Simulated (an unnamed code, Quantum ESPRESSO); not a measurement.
# CsI (Fm-3m): Raman and infrared activity, part 2 of 3

Wanted: vibrational spectra of CsI (Fm-3m) from linear and non-linear response.

Quantum ESPRESSO 8.0 development, patched; DFT LDA, scalar-relativistic, plane waves, PseudoDojo norm-conserving pseudopotentials.

So far. Step 2 (A probe with smearing): A gap of 3.5 eV opens on this mesh, so the crystal is taken as an insulator; the start stands at -1.3 GPa. Step 4 (Self-consistent run for the response): The cell stands at -0.0030 GPa, close enough for phonons. The relaxed cell has a = 7.455 Å (conventional setting).

### 5. Linear response at Γ

At q = 0 one unit cell holds all displacements; symmetry groups them into irreducible representations that are solved one by one. The response to a field gives ε∞ and the Born charges, which polar modes need. Third-order response adds the Raman tensors.

ph.in

```
phonons
&inputph
   prefix = 'x'
   outdir = './tmp'
   fildyn = 'g.dyn'
   tr2_ph = 1.0d-18
   epsil = .true.
   lraman = .true.
   elop = .true.
/
0.000000000000 0.000000000000 0.000000000000
```

The run is started by

```sh
$ OMP_NUM_THREADS=1 mpirun -n 2 ph.x -nk 2 -in ph.in > ph.out
```

The program printed:

```text
[banners, grids, parts of the stress and lines that vanish by symmetry left out]
[banner, memory and clock lines left out]
Program PHONON v.8.0dev

     Dynamical matrices for q-points given in input
     (   1q-points):
       N         xq(1)         xq(2)         xq(3)
       1   0.000000000   0.000000000   0.000000000

     ./tmp/x.save/

     IMPORTANT: XC functional enforced from input :
     Exchange-correlation= PW
                           (   1   4   0   0   0   0   0)
     Any further DFT definition will be discarded
     Please, verify this is what you really want

     G-vector sticks info

     Reading collected, re-writing distributed wavefunctions in ./tmp/

     Number and degeneracy of irreps per q-point
       N         xq(1)         xq(2)         xq(3)   N irreps
       1   0.000000000   0.000000000   0.000000000       2
        3   3

     Calculation of q =    0.0000000   0.0000000   0.0000000

     phonons

     bravais-lattice index     =            2
     lattice parameter (alat)  =      14.0883  a.u.
     unit-cell volume          =     699.0647 (a.u.)^3
     number of atoms/cell      =            2
     number of atomic types    =            2
     kinetic-energy cut-off    =      70.0000  Ry
     charge density cut-off    =     280.0000  Ry
     convergence threshold     =      1.0E-18
     beta                      =       0.7000
     number of iterations used =            4
     Exchange-correlation= PW
                           (   1   4   0   0   0   0   0)

     celldm(1)=   14.08832  celldm(2)=    0.00000  celldm(3)=    0.00000
     celldm(4)=    0.00000  celldm(5)=    0.00000  celldm(6)=    0.00000

     crystal axes: (cart. coord. in units of alat)
               a(1) = ( -0.5000  0.0000  0.5000 )
               a(2) = (  0.0000  0.5000  0.5000 )
               a(3) = ( -0.5000  0.5000  0.0000 )

     reciprocal axes: (cart. coord. in units 2 pi/alat)
               b(1) = ( -1.0000 -1.0000  1.0000 )
               b(2) = (  1.0000  1.0000  1.0000 )
               b(3) = ( -1.0000  1.0000 -1.0000 )

     Atoms inside the unit cell:

     Cartesian axes

     site n.  atom      mass           positions (alat units)
        1  Cs    132.9055   tau(    1) = (    0.00000    0.00000    0.00000  )
        2  I     126.9045   tau(    2) = (   -0.50000    0.50000    0.50000  )

     Computing dynamical matrix for
                    q = (   0.0000000   0.0000000   0.0000000 )

     49 Sym.Ops. (with q -> -q+G )

     G cutoff = 1407.7208  (  55345 G-vectors)     FFT grid: ( 54, 54, 54)
     number of k points=     8
                       cart. coord. in units 2pi/alat
        k(    1) = (   0.0000000   0.0000000   0.0000000), wk =   0.0312500
        k(    2) = (  -0.2500000   0.2500000  -0.2500000), wk =   0.2500000
        k(    3) = (   0.5000000  -0.5000000   0.5000000), wk =   0.1250000
        [... further k-points left out ...]

     PseudoPot. # 1 for Cs read from file:
     ./pseudo/Cs.upf
     Pseudo is Norm-conserving + core correction, Zval =  9.0

     PseudoPot. # 2 for I  read from file:
     ./pseudo/I.upf
     Pseudo is Norm-conserving + core correction, Zval =  7.0

     Mode symmetry, O_h (m-3m)  point group:

     Electric field:
     Dielectric constant
     Born effective charges as d Force / d E
     Raman tensor
     Electro-optic tensor

     Atomic displacements:
     There are    2 irreducible representations

     Representation     1      3 modes -  To be done

     Representation     2      3 modes -  To be done

     Alpha used in Ewald sum =   2.8000

     Electric Fields Calculation

     The passes end when |ddv_scf|^2 is under  3.5E-20 (on this mesh; tr2_ph alone asks  1.0E-18)

      iter #   1   av.it.:   5.9
      thresh= 1.000E-02 alpha_mix =  0.700 |ddv_scf|^2 =  6.117E-08

      [... iterations left out ...]
      iter #   8   av.it.:  12.6
      thresh= 2.003E-10 alpha_mix =  0.700 |ddv_scf|^2 =  2.700E-20

     End of electric fields calculation

          Dielectric constant in cartesian axis

          (       3.061367297       0.000000000       0.000000000 )
          (       0.000000000       3.061367297      -0.000000000 )
          (       0.000000000      -0.000000000       3.061367297 )

          Effective charges (d Force / dE) in cartesian axis without acoustic sum rule applied (asr)

           atom    1  Cs    Mean Z*:        1.20560
      Ex  (        1.20560        0.00000        0.00000 )
      Ey  (        0.00000        1.20560       -0.00000 )
      Ez  (        0.00000       -0.00000        1.20560 )
           atom    2  I     Mean Z*:       -1.21560
      Ex  (       -1.21560        0.00000        0.00000 )
      Ey  (        0.00000       -1.21560       -0.00000 )
      Ez  (        0.00000       -0.00000       -1.21560 )

          Effective charges Sum: Mean:       -0.01000
             -0.01000        0.00000        0.00000
              0.00000       -0.01000       -0.00000
              0.00000       -0.00000       -0.01000

          Effective charges (d Force / dE) in cartesian axis with asr applied:
           atom    1  Cs    Mean Z*:        1.21060
      E*x (        1.21060       -0.00000        0.00000 )
      E*y (       -0.00000        1.21060        0.00000 )
      E*z (       -0.00000       -0.00000        1.21060 )
           atom    2  I     Mean Z*:       -1.21060
      E*x (       -1.21060        0.00000        0.00000 )
      E*y (        0.00000       -1.21060       -0.00000 )
      E*z (        0.00000        0.00000       -1.21060 )

     Calling punch_plot_e
     Writing on file  drho

     Computing Pc [DH,Drho] |psi>

     Derivative coefficient:  0.001000    Threshold: 1.00E-12
     Non-scf  u_k: avg # of iterations = 14.9
     Non-scf Du_k: avg # of iterations = 29.2

          Dielectric constant from finite-differences

          (       3.061350454       0.000000000       0.000000000 )
          (       0.000000000       3.061350454      -0.000000000 )
          (       0.000000000      -0.000000000       3.061350454 )

              Electro-optic tensor is defined as
            the derivative of the dielectric tensor
              with respect to one electric field
                 units are Rydberg a.u.

            to obtain the static chi^2 multiply by 1/2

            to convert to pm/Volt multiply per 2.7502

          Electro-optic tensor in cartesian axis:

          (       0.000000000      -0.000000000       0.000000000 )
          (       0.000000000      -0.000000000       0.000000000 )
          (       0.000000000       0.000000000      -0.000000000 )

          (       0.000000000      -0.000000000       0.000000000 )
          (      -0.000000000       0.000000000      -0.000000000 )
          (       0.000000000       0.000000000       0.000000000 )

          (      -0.000000000      -0.000000000      -0.000000000 )
          (       0.000000000      -0.000000000       0.000000000 )
          (      -0.000000000       0.000000000      -0.000000000 )

          Electro-optic tensor: contribution #   1

          (      -0.000000000      -0.000000000      -0.000000000 )
          (      -0.000000000      -0.000000000      -0.000000000 )
          (      -0.000000000      -0.000000000      -0.000000000 )

          (       0.000000000      -0.000000000       0.000000000 )
          (      -0.000000000      -0.000000000      -0.000000000 )
          (       0.000000000      -0.000000000       0.000000000 )

          (      -0.000000000       0.000000000      -0.000000000 )
          (       0.000000000       0.000000000      -0.000000000 )
          (      -0.000000000      -0.000000000       0.000000000 )

          Electro-optic tensor: contribution #   2

          (      -0.000000000       0.000000000      -0.000000000 )
          (       0.000000000      -0.000000000      -0.000000000 )
          (      -0.000000000      -0.000000000       0.000000000 )

          (       0.000000000       0.000000000       0.000000000 )
          (      -0.000000000      -0.000000000      -0.000000000 )
          (       0.000000000      -0.000000000       0.000000000 )

          (      -0.000000000      -0.000000000      -0.000000000 )
          (       0.000000000      -0.000000000      -0.000000000 )
          (      -0.000000000      -0.000000000      -0.000000000 )

     Computing Second order response

      iter #   1   av.it.:   9.0
      thresh= 1.000E-02 alpha_mix =  0.700 |ddv_scf|^2 =  1.371E-07

      [... iterations left out ...]
      iter #  10   av.it.:  13.0
      thresh= 2.615E-11 alpha_mix =  0.700 |ddv_scf|^2 =  1.367E-21

          Raman tensor (au^-1) in cartesian axis

           atom      1
          (      -0.000000000       0.000000000      -0.000000000 )
          (       0.000000000      -0.000000000      -0.000000000 )
          (       0.000000000       0.000000000      -0.000000000 )

          (      -0.000000000       0.000000000      -0.000000000 )
          (      -0.000000000      -0.000000000      -0.000000000 )
          (       0.000000000       0.000000000      -0.000000000 )

          (       0.000000000      -0.000000000       0.000000000 )
          (       0.000000000       0.000000000      -0.000000000 )
          (       0.000000000      -0.000000000       0.000000000 )

           atom      2
          (       0.000000000      -0.000000000       0.000000000 )
          (      -0.000000000       0.000000000      -0.000000000 )
          (       0.000000000      -0.000000000       0.000000000 )

          (       0.000000000      -0.000000000       0.000000000 )
          (      -0.000000000      -0.000000000      -0.000000000 )
          (       0.000000000       0.000000000       0.000000000 )

          (      -0.000000000      -0.000000000      -0.000000000 )
          (       0.000000000       0.000000000       0.000000000 )
          (      -0.000000000      -0.000000000      -0.000000000 )

     Raman tensor (A^2)

     atom #    1    pol.  1
     -0.162790129311E-20      0.777440986949E-21     -0.307110666115E-20
      0.187702602926E-20     -0.115971859932E-21     -0.665764381089E-21
      0.352640359274E-20      0.373257578817E-20     -0.341472698688E-20
     atom #    1    pol.  2
     -0.528316250800E-21      0.297661107158E-20     -0.527027674578E-20
     -0.252131414000E-20     -0.341472698688E-20     -0.396451950803E-20
[...]
atom #    1    pol.  3
[...]
atom #    2    pol.  1
[...]
atom #    2    pol.  2
[...]
atom #    2    pol.  3
[...]
-0.501685675556E-20     -0.377982358296E-20     -0.817816375222E-20

     Representation #   1 modes #   1   2   3

     Self-consistent Calculation

     The passes end when |ddv_scf|^2 is under  3.5E-20 (on this mesh; tr2_ph alone asks  1.0E-18)

      iter #   1   av.it.:   5.0
      thresh= 1.000E-02 alpha_mix =  0.700 |ddv_scf|^2 =  4.287E-08

      [... iterations left out ...]
      iter #   8   av.it.:  12.8
      thresh= 2.010E-10 alpha_mix =  0.700 |ddv_scf|^2 =  2.895E-20

     End of self-consistent calculation

     Convergence has been achieved

     Representation #   2 modes #   4   5   6

     Self-consistent Calculation

     The passes end when |ddv_scf|^2 is under  3.5E-20 (on this mesh; tr2_ph alone asks  1.0E-18)

      iter #   1   av.it.:   5.5
      thresh= 1.000E-02 alpha_mix =  0.700 |ddv_scf|^2 =  8.071E-08

      [... iterations left out ...]
      iter #   9   av.it.:  12.7
      thresh= 3.520E-11 alpha_mix =  0.700 |ddv_scf|^2 =  1.588E-21

     End of self-consistent calculation

     Convergence has been achieved

     Number of q in the star =    1
     List of q in the star:
          1   0.000000000   0.000000000   0.000000000

          Dielectric constant in cartesian axis

          (       3.061367297       0.000000000       0.000000000 )
          (       0.000000000       3.061367297      -0.000000000 )
          (       0.000000000      -0.000000000       3.061367297 )

          Effective charges (d Force / dE) in cartesian axis without acoustic sum rule applied (asr)

           atom    1  Cs    Mean Z*:        1.20560
      Ex  (        1.20560        0.00000        0.00000 )
      Ey  (        0.00000        1.20560       -0.00000 )
      Ez  (        0.00000       -0.00000        1.20560 )
           atom    2  I     Mean Z*:       -1.21560
      Ex  (       -1.21560        0.00000        0.00000 )
      Ey  (        0.00000       -1.21560       -0.00000 )
      Ez  (        0.00000       -0.00000       -1.21560 )

          Effective charges Sum: Mean:       -0.01000
             -0.01000        0.00000        0.00000
              0.00000       -0.01000       -0.00000
              0.00000       -0.00000       -0.01000

          Effective charges (d Force / dE) in cartesian axis with asr applied:
           atom    1  Cs    Mean Z*:        1.21060
      E*x (        1.21060       -0.00000        0.00000 )
      E*y (       -0.00000        1.21060        0.00000 )
      E*z (       -0.00000       -0.00000        1.21060 )
           atom    2  I     Mean Z*:       -1.21060
      E*x (       -1.21060        0.00000        0.00000 )
      E*y (        0.00000       -1.21060       -0.00000 )
      E*z (        0.00000        0.00000       -1.21060 )

     Diagonalizing the dynamical matrix

     q = (    0.000000000   0.000000000   0.000000000 )

 **************************************************************************
     freq (    1) =       0.005967 [THz] =       0.199045 [cm-1]
     freq (    2) =       0.005967 [THz] =       0.199045 [cm-1]
     freq (    3) =       0.005967 [THz] =       0.199045 [cm-1]
     freq (    4) =       2.147551 [THz] =      71.634594 [cm-1]
     freq (    5) =       2.147551 [THz] =      71.634594 [cm-1]
     freq (    6) =       2.147551 [THz] =      71.634594 [cm-1]
 **************************************************************************

     Mode symmetry, O_h (m-3m)  point group:

     freq (   1-   3) =          0.2  [cm-1]   --> T_1u G_15  G_4- I
     freq (   4-   6) =         71.6  [cm-1]   --> T_1u G_15  G_4- I
```

This step gave:

```
miss of the charge sum rule                                       : 0.01000 e
largest acoustic frequency at the zone centre before the sum rule : 0.2 cm⁻¹
highest optical zone-centre mode (no LO-TO term)                  : 71.63 cm⁻¹
lowest optical zone-centre mode                                   : 71.63 cm⁻¹
mean high-frequency dielectric constant                           : 3.061
largest Born charge in size (third of the trace)                  : 1.216 e
```

Born charge (rows field, columns displacement), before the sum rule (e), principal values of the symmetric part by kind of site:

| atom | atoms with these values | low | middle | high | mean |
| --- | --- | --- | --- | --- | --- |
| Cs1 | 1 | 1.21 | 1.21 | 1.21 | 1.21 |
| I2 | 1 | -1.22 | -1.22 | -1.22 | -1.22 |

In full for I2:

```
-1.22  0.00  0.00
 0.00 -1.22  0.00
 0.00  0.00 -1.22
```

High-frequency dielectric tensor:

```
3.06 0.00 0.00
0.00 3.06 0.00
0.00 0.00 3.06
```

The acoustic modes at Γ come out as far as 0.2 cm⁻¹ from zero, where they should vanish, a small numerical error; the Born charges miss their sum rule by 0.010 e, which is good.

### 6. Zone-centre analysis

A rigid shift of the crystal must cost nothing, but grids and finite bases break this; the acoustic sum rule is imposed before the matrix is diagonalised again. With Born charges the intensities follow, and the static dielectric tensor.

dynmat.in

```
&input
   fildyn = 'g.dyn'
   asr = 'simple'
   fileig = 'dynmat.eig'
   lperm = .true.
/
```

The run is started by

```sh
$ dynmat.x -in dynmat.in > dynmat.out
```

The program printed:

```text
[banner, memory and clock lines left out]
Program DYNMAT v.8.0dev

     Reading Dynamical Matrix from file g.dyn
     ...Force constants read
     ...epsilon and Z* read
     ...Raman cross sections read
     A direction for q was not specified:TO-LO splitting will be absent

     Polarizability (A^3 units)
     multiply by 0.592725 for Clausius-Mossotti correction (not under assume_isolated = 'mt')
        16.992852    0.000000    0.000000
         0.000000   16.992852   -0.000000
         0.000000   -0.000000   16.992852

     IR activities are in (D/A)^2/amu units

# mode   [cm-1]    [THz]      IR
    1     -0.00   -0.0000    0.0000
    2     -0.00   -0.0000    0.0000
    3      0.00    0.0000    0.0000
    4     71.63    2.1475    0.5208
    5     71.63    2.1475    0.5208
    6     71.63    2.1475    0.5208

Electronic dielectric permittivity tensor (relative, adimensional)
         3.061367    0.000000    0.000000
         0.000000    3.061367   -0.000000
         0.000000   -0.000000    3.061367

 ... with zone-center polar mode contributions
         5.151116   -0.000000    0.000000
        -0.000000    5.151116   -0.000000
         0.000000   -0.000000    5.151116
```

Numbers from this step:

| Quantity | Value |
| --- | --- |
| mean static dielectric constant | 5.151 |

Unit eigenvectors of the mass-weighted matrix after the sum rule; no LO-TO term. Modes at Γ, with each element's share of the kinetic energy:

| mode | frequency (cm⁻¹) | symmetry | Cs % | I % |
| --- | --- | --- | --- | --- |
| 1 | 0.0 | acoustic | 51 | 49 |
| 2 | 0.0 | acoustic | 51 | 49 |
| 3 | 0.0 | acoustic | 51 | 49 |
| 4 | 71.6 | T1u | 49 | 51 |
| 5 | 71.6 | T1u | 49 | 51 |
| 6 | 71.6 | T1u | 49 | 51 |

Displacements in mode 5 (71.6 cm⁻¹), the largest set to 1:
```
Cs1  0.00  0.00 -0.95
I2   0.00  0.00  1.00
```

Degenerate modes summed, no LO-TO term. Lines of the infrared spectrum (strongest = 100):

| position (cm⁻¹) | lines merged | label | IR intensity, relative |
| --- | --- | --- | --- |
| 72 | 3 | T1u | 100 |

Static dielectric tensor (ions relaxed, fixed cell):

```
5.15 0.00 0.00
0.00 5.15 0.00
0.00 0.00 5.15
```

The rule moves no optical mode by more than 0.1 cm⁻¹.

### 7. Sum rules set otherwise (asr no)

Without the rule the raw error of the acoustic modes shows.

dynmat.in

```
&input
   fildyn = 'g.dyn'
   asr = 'no'
   fileig = 'dynmat.eig'
   lperm = .true.
/
```

The run is started by

```sh
$ dynmat.x -in dynmat.in > dynmat.out
```

The program printed:

```text
[banner, memory and clock lines left out]
Program DYNMAT v.8.0dev

     Reading Dynamical Matrix from file g.dyn
     ...Force constants read
     ...epsilon and Z* read
     ...Raman cross sections read
     A direction for q was not specified:TO-LO splitting will be absent

     Polarizability (A^3 units)
     multiply by 0.592725 for Clausius-Mossotti correction (not under assume_isolated = 'mt')
        16.992852    0.000000    0.000000
         0.000000   16.992852   -0.000000
         0.000000   -0.000000   16.992852

     IR activities are in (D/A)^2/amu units

# mode   [cm-1]    [THz]      IR
    1      0.20    0.0059    0.0000
    2      0.20    0.0059    0.0000
    3      0.20    0.0059    0.0000
    4     71.63    2.1476    0.5209
    5     71.63    2.1476    0.5209
    6     71.63    2.1476    0.5209

Electronic dielectric permittivity tensor (relative, adimensional)
         3.061367    0.000000    0.000000
         0.000000    3.061367   -0.000000
         0.000000   -0.000000    3.061367

 ... with zone-center polar mode contributions
         5.151502   -0.000000   -0.000000
        -0.000000    5.151502   -0.000000
        -0.000000   -0.000000    5.151502
```

This step gave:

* mean static dielectric constant: 5.152

Zone-centre frequencies as printed; negative means imaginary. Modes:

| mode | frequency (cm⁻¹) |
| --- | --- |
| 1 | 0.2 |
| 2 | 0.2 |
| 3 | 0.2 |
| 4 | 71.63 |
| 5 | 71.63 |
| 6 | 71.63 |

Against the first rule no mode moves by more than 0.3 cm⁻¹.

(Continued in part 3 of 3.)

[Host names and launcher messages were left out of these logs when they were recorded.]

[Logs are printed without paths, hosts, clocks, repeated set-up lines and the standing remarks that a program may print on its own settings, such as how far it seeks lower states.]

[Hosts, paths, dates, database ids (printed as entryN), source tags and the programs' standing remarks are cut or masked in the printed files.]
